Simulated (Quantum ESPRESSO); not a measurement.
# Tuning a hybrid functional on HfO2

How does the gap of HfO2 depend on the share of exact exchange in a hybrid functional?

Program: Quantum ESPRESSO 7.5. Level of theory: DFT PBE, scalar-relativistic, plane waves, PseudoDojo norm-conserving pseudopotentials, table sr-pbe-0.4.1-standard, in the first sound run; inputs show where later runs differ. Results are calculated unless marked as measured.

### Step 1. Starting point

It takes space group Fm-3m (No. 225, cubic). The conventional cell has a = 5.115 Å, b = 5.115 Å, c = 5.115 Å, α = 90.00°, β = 90.00°, γ = 90.00°. Nearest to Hf lie 8 O at 2.21 Å. O has 4 Hf at 2.21 Å nearest. Farther neighbours and most contacts between anions are not listed.

### Step 2. Ground state

The semilocal ground state, on a finer mesh, as the point of departure.

scf.in reads:

```
 &control
    calculation='scf',
    prefix='x',
    outdir='./tmp',
    pseudo_dir='./pseudo',
    tprnfor=.true.,
    tstress=.true.,
 /
 &system
    ibrav=0,
    nat=3,
    ntyp=2,
    ecutwfc=84.0,
    occupations='fixed',
    nbnd=14,
 /
 &electrons
    conv_thr=1.0d-12,
    mixing_beta=0.7,
    electron_maxstep=100,
 /
ATOMIC_SPECIES
 Hf    178.4900  Hf.upf
 O      15.9990  O.upf
CELL_PARAMETERS angstrom
     0.000000000    2.557500000    2.557500000
     2.557500000    0.000000000    2.557500000
     2.557500000    2.557500000    0.000000000
ATOMIC_POSITIONS crystal
 Hf     0.000000000   0.000000000   0.000000000
 O      0.250000000   0.250000000   0.250000000
 O      0.750000000   0.750000000   0.750000000
K_POINTS automatic
 8 8 8 0 0 0
```

Started as:

```
$ OMP_NUM_THREADS=1 mpirun -n 8 pw.x -nk 8 -in scf.in > scf.out
```

What it wrote:

```text
Program PWSCF v.7.5

     This program is part of the open-source Quantum ESPRESSO suite
     for quantum simulation of materials; please cite
         "P. Giannozzi et al., J. Phys.:Condens. Matter 21 395502 (2009);
         "P. Giannozzi et al., J. Phys.:Condens. Matter 29 465901 (2017);
         "P. Giannozzi et al., J. Chem. Phys. 152 154105 (2020);
     in publications or presentations arising from this work. More details at

     Message from routine setup:
     using ibrav=0 with symmetry is DISCOURAGED, use correct ibrav instead

     G-vector sticks info
     --------------------
     sticks:   dense  smooth     PW     G-vecs:    dense   smooth      PW
     Sum        1069    1069    313                23505    23505    3839

     Using Slab Decomposition

     bravais-lattice index     =            0
     lattice parameter (alat)  =       6.8349  a.u.
     unit-cell volume          =     225.7738 (a.u.)^3
     number of atoms/cell      =            3
     number of atomic types    =            2
     number of electrons       =        24.00
     number of Kohn-Sham states=           14
     kinetic-energy cutoff     =      84.0000  Ry
     charge density cutoff     =     336.0000  Ry
     scf convergence threshold =      1.0E-12
     mixing beta               =       0.7000
     number of iterations used =            8  plain     mixing
     Exchange-correlation= PBE
                           (   1   4   3   4   0   0   0)

     celldm(1)=   6.834858  celldm(2)=   0.000000  celldm(3)=   0.000000
     celldm(4)=   0.000000  celldm(5)=   0.000000  celldm(6)=   0.000000

     crystal axes: (cart. coord. in units of alat)
               a(1) = (   0.000000   0.707107   0.707107 )
               a(2) = (   0.707107   0.000000   0.707107 )
               a(3) = (   0.707107   0.707107   0.000000 )

     reciprocal axes: (cart. coord. in units 2 pi/alat)
               b(1) = ( -0.707107  0.707107  0.707107 )
               b(2) = (  0.707107 -0.707107  0.707107 )
               b(3) = (  0.707107  0.707107 -0.707107 )

     PseudoPot. # 1 for Hf read from file:
     ./pseudo/Hf.upf
     Pseudo is Norm-conserving + core correction, Zval = 12.0
     Using radial grid of 1656 points,  8 beta functions with:
                l(1) =   0
                l(2) =   0
                l(3) =   1
                l(4) =   1
                l(5) =   2
                l(6) =   2
                l(7) =   3
                l(8) =   3

     PseudoPot. # 2 for O  read from file:
     ./pseudo/O.upf
     Pseudo is Norm-conserving + core correction, Zval =  6.0
     Using radial grid of  936 points,  5 beta functions with:
                l(1) =   0
                l(2) =   0
                l(3) =   1
                l(4) =   1
                l(5) =   2

     atomic species   valence    mass     pseudopotential
     Hf               12.00   178.49000     Hf( 1.00)
     O                 6.00    15.99900     O ( 1.00)

     48 Sym. Ops., with inversion, found

   Cartesian axes

     site n.     atom                  positions (alat units)
         1        Hf     tau(   1) = (   0.0000000   0.0000000   0.0000000  )
         2        O      tau(   2) = (   0.3535534   0.3535534   0.3535534  )
         3        O      tau(   3) = (   1.0606602   1.0606602   1.0606602  )

     number of k points=    29
                       cart. coord. in units 2pi/alat
        k(    1) = (   0.0000000   0.0000000   0.0000000), wk =   0.0039062
        k(    2) = (   0.0883883   0.0883883  -0.0883883), wk =   0.0312500
        k(    3) = (   0.1767767   0.1767767  -0.1767767), wk =   0.0312500
        k(    4) = (   0.2651650   0.2651650  -0.2651650), wk =   0.0312500
        k(    5) = (  -0.3535534  -0.3535534   0.3535534), wk =   0.0156250
        k(    6) = (   0.1767767   0.0000000   0.0000000), wk =   0.0234375
        k(    7) = (   0.2651650   0.0883883  -0.0883883), wk =   0.0937500
        k(    8) = (   0.3535534   0.1767767  -0.1767767), wk =   0.0937500
        k(    9) = (  -0.2651650  -0.4419417   0.4419417), wk =   0.0937500
        k(   10) = (  -0.1767767  -0.3535534   0.3535534), wk =   0.0937500
        k(   11) = (  -0.0883883  -0.2651650   0.2651650), wk =   0.0937500
        k(   12) = (   0.0000000  -0.1767767   0.1767767), wk =   0.0468750
        k(   13) = (   0.3535534   0.0000000   0.0000000), wk =   0.0234375
        k(   14) = (   0.4419417   0.0883883  -0.0883883), wk =   0.0937500
        k(   15) = (  -0.1767767  -0.5303301   0.5303301), wk =   0.0937500
        k(   16) = (  -0.0883883  -0.4419417   0.4419417), wk =   0.0937500
[...]
k(   22) = (   0.3535534   0.1767767   0.0000000), wk =   0.0937500
        k(   23) = (  -0.2651650  -0.4419417   0.6187184), wk =   0.1875000
        k(   24) = (  -0.1767767  -0.3535534   0.5303301), wk =   0.0937500
        k(   25) = (  -0.1767767  -0.5303301   0.7071068), wk =   0.0937500
        k(   26) = (  -0.0883883  -0.4419417   0.6187184), wk =   0.1875000
        k(   27) = (   0.0000000  -0.3535534   0.5303301), wk =   0.0937500
        k(   28) = (  -0.7071068   0.1767767  -0.0000000), wk =   0.0468750
        k(   29) = (  -0.7071068   0.3535534   0.0000000), wk =   0.0234375

     Dense  grid:    23505 G-vectors     FFT dimensions: (  40,  40,  40)

     Initial potential from superposition of free atoms

     starting charge      23.9981, renormalised to      24.0000
     Starting wfcs are   18 randomized atomic wfcs

     per-process dynamical memory:    23.1 Mb

     Self-consistent Calculation

     iteration #  1     ecut=    84.00 Ry     beta= 0.70
     Davidson diagonalization with overlap
     ethr =  1.00E-02,  avg # of iterations =  2.0

     total energy              =    -178.87935519 Ry
     estimated scf accuracy    <       1.09981602 Ry

     iteration #  2     ecut=    84.00 Ry     beta= 0.70
     Davidson diagonalization with overlap
     ethr =  4.58E-03,  avg # of iterations =  4.2

     total energy              =    -179.09164605 Ry
     estimated scf accuracy    <       1.62313705 Ry

     iteration #  3     ecut=    84.00 Ry     beta= 0.70
     Davidson diagonalization with overlap
     ethr =  4.58E-03,  avg # of iterations =  2.6

     total energy              =    -179.38662543 Ry
     estimated scf accuracy    <       0.01360718 Ry

     iteration #  4     ecut=    84.00 Ry     beta= 0.70
     Davidson diagonalization with overlap
     ethr =  5.67E-05,  avg # of iterations =  5.1

     total energy              =    -179.40446477 Ry
     estimated scf accuracy    <       0.06757462 Ry

[...]
Davidson diagonalization with overlap
     ethr =  8.10E-11,  avg # of iterations =  4.5

     total energy              =    -179.41071446 Ry
     estimated scf accuracy    <       0.00000001 Ry

     iteration # 19     ecut=    84.00 Ry     beta= 0.70
     Davidson diagonalization with overlap
     ethr =  5.70E-11,  avg # of iterations =  1.0

     total energy              =    -179.41071446 Ry
     estimated scf accuracy    <          9.3E-09 Ry

     iteration # 20     ecut=    84.00 Ry     beta= 0.70
     Davidson diagonalization with overlap
     ethr =  3.88E-11,  avg # of iterations =  2.1

     total energy              =    -179.41071446 Ry
     estimated scf accuracy    <          2.0E-10 Ry

     iteration # 21     ecut=    84.00 Ry     beta= 0.70
     Davidson diagonalization with overlap
     ethr =  8.15E-13,  avg # of iterations =  4.5

     total energy              =    -179.41071446 Ry
     estimated scf accuracy    <          4.0E-11 Ry

     iteration # 22     ecut=    84.00 Ry     beta= 0.70
     Davidson diagonalization with overlap
     ethr =  1.65E-13,  avg # of iterations =  3.0

     total energy              =    -179.41071446 Ry
     estimated scf accuracy    <          2.8E-12 Ry

     iteration # 23     ecut=    84.00 Ry     beta= 0.70
     Davidson diagonalization with overlap
     ethr =  1.00E-13,  avg # of iterations =  3.7

     total energy              =    -179.41071446 Ry
     estimated scf accuracy    <          4.9E-11 Ry

     iteration # 24     ecut=    84.00 Ry     beta= 0.70
     Davidson diagonalization with overlap
     ethr =  1.00E-13,  avg # of iterations =  3.4

     End of self-consistent calculation

          k = 0.0000 0.0000 0.0000 (  2891 PWs)   bands (ev):

   -49.3328 -17.7917 -17.7917 -17.7917  -6.5650  -3.6376   6.7623   6.7623
     6.7623  11.3411  11.3411  11.3411  15.8104  15.8104

          k = 0.0884 0.0884-0.0884 (  2912 PWs)   bands (ev):

   -49.3310 -17.8510 -17.7982 -17.7982  -6.3706  -3.8016   6.9081   6.9081
     7.1598  10.8875  11.0700  11.0700  16.0791  16.0791

          k = 0.1768 0.1768-0.1768 (  2926 PWs)   bands (ev):

   -49.3269 -17.9893 -17.8140 -17.8140  -5.9063  -4.1390   7.2692   7.2692
     8.0879   9.9915  10.5667  10.5667  16.4848  16.4848

          k = 0.2652 0.2652-0.2652 (  2935 PWs)   bands (ev):

   -49.3227 -18.1213 -17.8297 -17.8297  -5.4959  -4.3518   7.6303   7.6303
     8.9517   9.2309  10.2292  10.2292  16.5652  16.5652

          k =-0.3536-0.3536 0.3536 (  2938 PWs)   bands (ev):

   -49.3210 -18.1743 -17.8362 -17.8362  -5.3793  -4.3660   7.7715   7.7715
     8.9277   9.2828  10.1408  10.1408  16.5007  16.5007

          k = 0.1768 0.0000 0.0000 (  2918 PWs)   bands (ev):

   -49.3305 -17.8557 -17.8079 -17.8079  -6.3023  -3.8566   6.9244   6.9244
     7.3801  10.0951  11.3581  11.3581  16.0005  16.2001

          k = 0.2652 0.0884-0.0884 (  2919 PWs)   bands (ev):

   -49.3271 -17.9578 -17.8258 -17.8248  -5.9150  -4.1383   7.1931   7.2140
     8.2192   9.1419  11.0319  11.1330  16.3213  16.4993

          k = 0.3536 0.1768-0.1768 (  2940 PWs)   bands (ev):

   -49.3229 -18.0808 -17.8511 -17.8415  -5.4607  -4.3956   7.5063   7.5641
     8.5439   9.2194  10.5014  10.6854  16.5494  16.6298

          k =-0.2652-0.4419 0.4419 (  2927 PWs)   bands (ev):

   -49.3204 -18.1512 -17.8745 -17.8458  -5.2628  -4.4375   7.5050   7.8803
     8.3911   9.8147  10.1794  10.3894  16.5189  16.6351

          k =-0.1768-0.3536 0.3536 (  2936 PWs)   bands (ev):

   -49.3210 -18.1330 -17.8803 -17.8363  -5.2995  -4.4383   7.3948   7.9950
     8.5734   9.6364   9.7513  10.7450  16.3806  16.8048

          k =-0.0884-0.2652 0.2652 (  2927 PWs)   bands (ev):

   -49.3243 -18.0379 -17.8629 -17.8184  -5.6096  -4.3200   7.2150   7.6844
     8.8280   9.1795   9.8397  11.1483  16.3337  16.8380

          k = 0.0000-0.1768 0.1768 (  2912 PWs)   bands (ev):

   -49.3285 -17.9212 -17.8283 -17.8026  -6.0801  -4.0227   7.0098   7.1978
     7.8044  10.0550  10.4157  11.3722  16.1750  16.5139

          k = 0.3536 0.0000 0.0000 (  2906 PWs)   bands (ev):

   -49.3249 -18.0031 -17.8468 -17.8468  -5.6314  -4.3260   7.3989   7.3989
     7.9847   8.9700  11.2555  11.2555  16.3689  16.5029

          k = 0.4419 0.0884-0.0884 (  2933 PWs)   bands (ev):

   -49.3216 -18.0831 -17.8807 -17.8646  -5.2148  -4.5549   7.1230   7.7582
     7.8125   9.9831  10.9003  10.9244  16.3425  16.7839

          k =-0.1768-0.5303 0.5303 (  2946 PWs)   bands (ev):

   -49.3190 -18.1213 -17.9376 -17.8689  -4.9853  -4.6056   6.8086   7.9819
     8.1491  10.2795  10.6108  10.7759  16.3875  16.9586

          k =-0.0884-0.4419 0.4419 (  2939 PWs)   bands (ev):

   -49.3188 -18.0975 -17.9835 -17.8573  -4.9942  -4.5770   6.9462   7.9385
     8.5266   9.4549  10.5787  11.0366  16.3149  17.1128

          k = 0.0000-0.3536 0.3536 (  2952 PWs)   bands (ev):

[...]
k = 0.5303-0.0000 0.0000 (  2930 PWs)   bands (ev):

[...]
k =-0.0884-0.6187 0.6187 (  2933 PWs)   bands (ev):

[...]
k = 0.0000-0.5303 0.5303 (  2932 PWs)   bands (ev):

[...]
k =-0.7071 0.0000 0.0000 (  2954 PWs)   bands (ev):

[...]
k = 0.3536 0.1768 0.0000 (  2924 PWs)   bands (ev):

   -49.3238 -18.0312 -17.8773 -17.8341  -5.5110  -4.3871   7.2569   7.7005
[...]
k =-0.2652-0.4419 0.6187 (  2944 PWs)   bands (ev):

   -49.3204 -18.0963 -17.9261 -17.8519  -5.1409  -4.5516   7.2526   7.7414
[...]
k =-0.1768-0.3536 0.5303 (  2938 PWs)   bands (ev):

   -49.3190 -18.1219 -17.9455 -17.8608  -5.0507  -4.5413   7.2481   7.5678
[...]
k =-0.1768-0.5303 0.7071 (  2939 PWs)   bands (ev):

   -49.3190 -18.1208 -17.9259 -17.8807  -4.8791  -4.7108   6.5795   7.7766
     8.3620  10.3063  10.8203  10.9579  16.2860  17.0018

          k =-0.0884-0.4419 0.6187 (  2938 PWs)   bands (ev):

   -49.3176 -18.1026 -17.9929 -17.8874  -4.8160  -4.6588   6.5775   7.5299
     8.8664   9.7824  10.6666  11.4466  16.4486  17.0950

          k = 0.0000-0.3536 0.5303 (  2936 PWs)   bands (ev):

   -49.3182 -18.0660 -18.0220 -17.8734  -4.8634  -4.6591   7.0120   7.3147
     9.0402   9.3155  10.7582  11.2136  16.4469  17.0769

          k =-0.7071 0.1768-0.0000 (  2934 PWs)   bands (ev):

   -49.3170 -18.1543 -17.9460 -17.9023  -4.8353  -4.5916   5.9876   8.0001
     8.7951  10.1322  10.5038  11.8410  16.1125  17.2910

          k =-0.7071 0.3536 0.0000 (  2936 PWs)   bands (ev):

   -49.3170 -18.0514 -18.0514 -17.9032  -4.7113  -4.7113   6.7776   7.0191
     9.4347   9.4347  10.5763  11.7366  16.6929  17.0253

     highest occupied, lowest unoccupied level (ev):    11.9365   15.7038

!    total energy              =    -179.41071446 Ry
     estimated scf accuracy    <          4.3E-13 Ry

     The total energy is the sum of the following terms:
     one-electron contribution =     -27.66830658 Ry
     hartree contribution      =      28.11388397 Ry
     xc contribution           =     -45.38956562 Ry
     ewald contribution        =    -134.46672623 Ry

     convergence has been achieved in  24 iterations

     Forces acting on atoms (cartesian axes, Ry/au):

     atom    1 type  1   force =    -0.00000000    0.00000000    0.00000000
     atom    2 type  2   force =    -0.00000000   -0.00000000    0.00000000
     atom    3 type  2   force =    -0.00000000    0.00000000    0.00000000

     Total force =     0.000000     Total SCF correction =     0.000000

     Computing stress (Cartesian axis) and pressure

          total   stress  (Ry/bohr**3)                   (kbar)     P=      -49.06
  -0.00033349   0.00000000   0.00000000          -49.06        0.00        0.00
   0.00000000  -0.00033349   0.00000000            0.00      -49.06        0.00
   0.00000000   0.00000000  -0.00033349            0.00        0.00      -49.06

     Writing all to output data dir ./tmp/x.save/ :
     XML data file, charge density, pseudopotentials, collected wavefunctions

   JOB DONE.
```

Wall time 4.4 s (8 MPI ranks of AMD EPYC 9B45 (Zen 5), shared host); peak memory 0.08 GiB; 33 s of CPU time.

This step gave:

- free energy: -2441.0071 eV
- energy per atom: -813.6690 eV
- volume per atom: 11.15 Å³
- pressure: -4.906 GPa
- gap on the ground-state mesh: 3.767 eV

At this level the gap is 3.77 eV on the k-mesh of the self-consistent run, which can miss the band edges.

[end of part 1 of 3]

[Launcher and loader lines and one remark on files are left out of these logs.]

[Logs are printed without paths, hosts, clocks, repeated set-up lines and the standing remarks that a program may print on its own settings, such as how far it seeks lower states.]

[Hosts, paths, dates, database ids (printed as entryN), source tags and the programs' standing remarks are cut or masked in the printed files.]
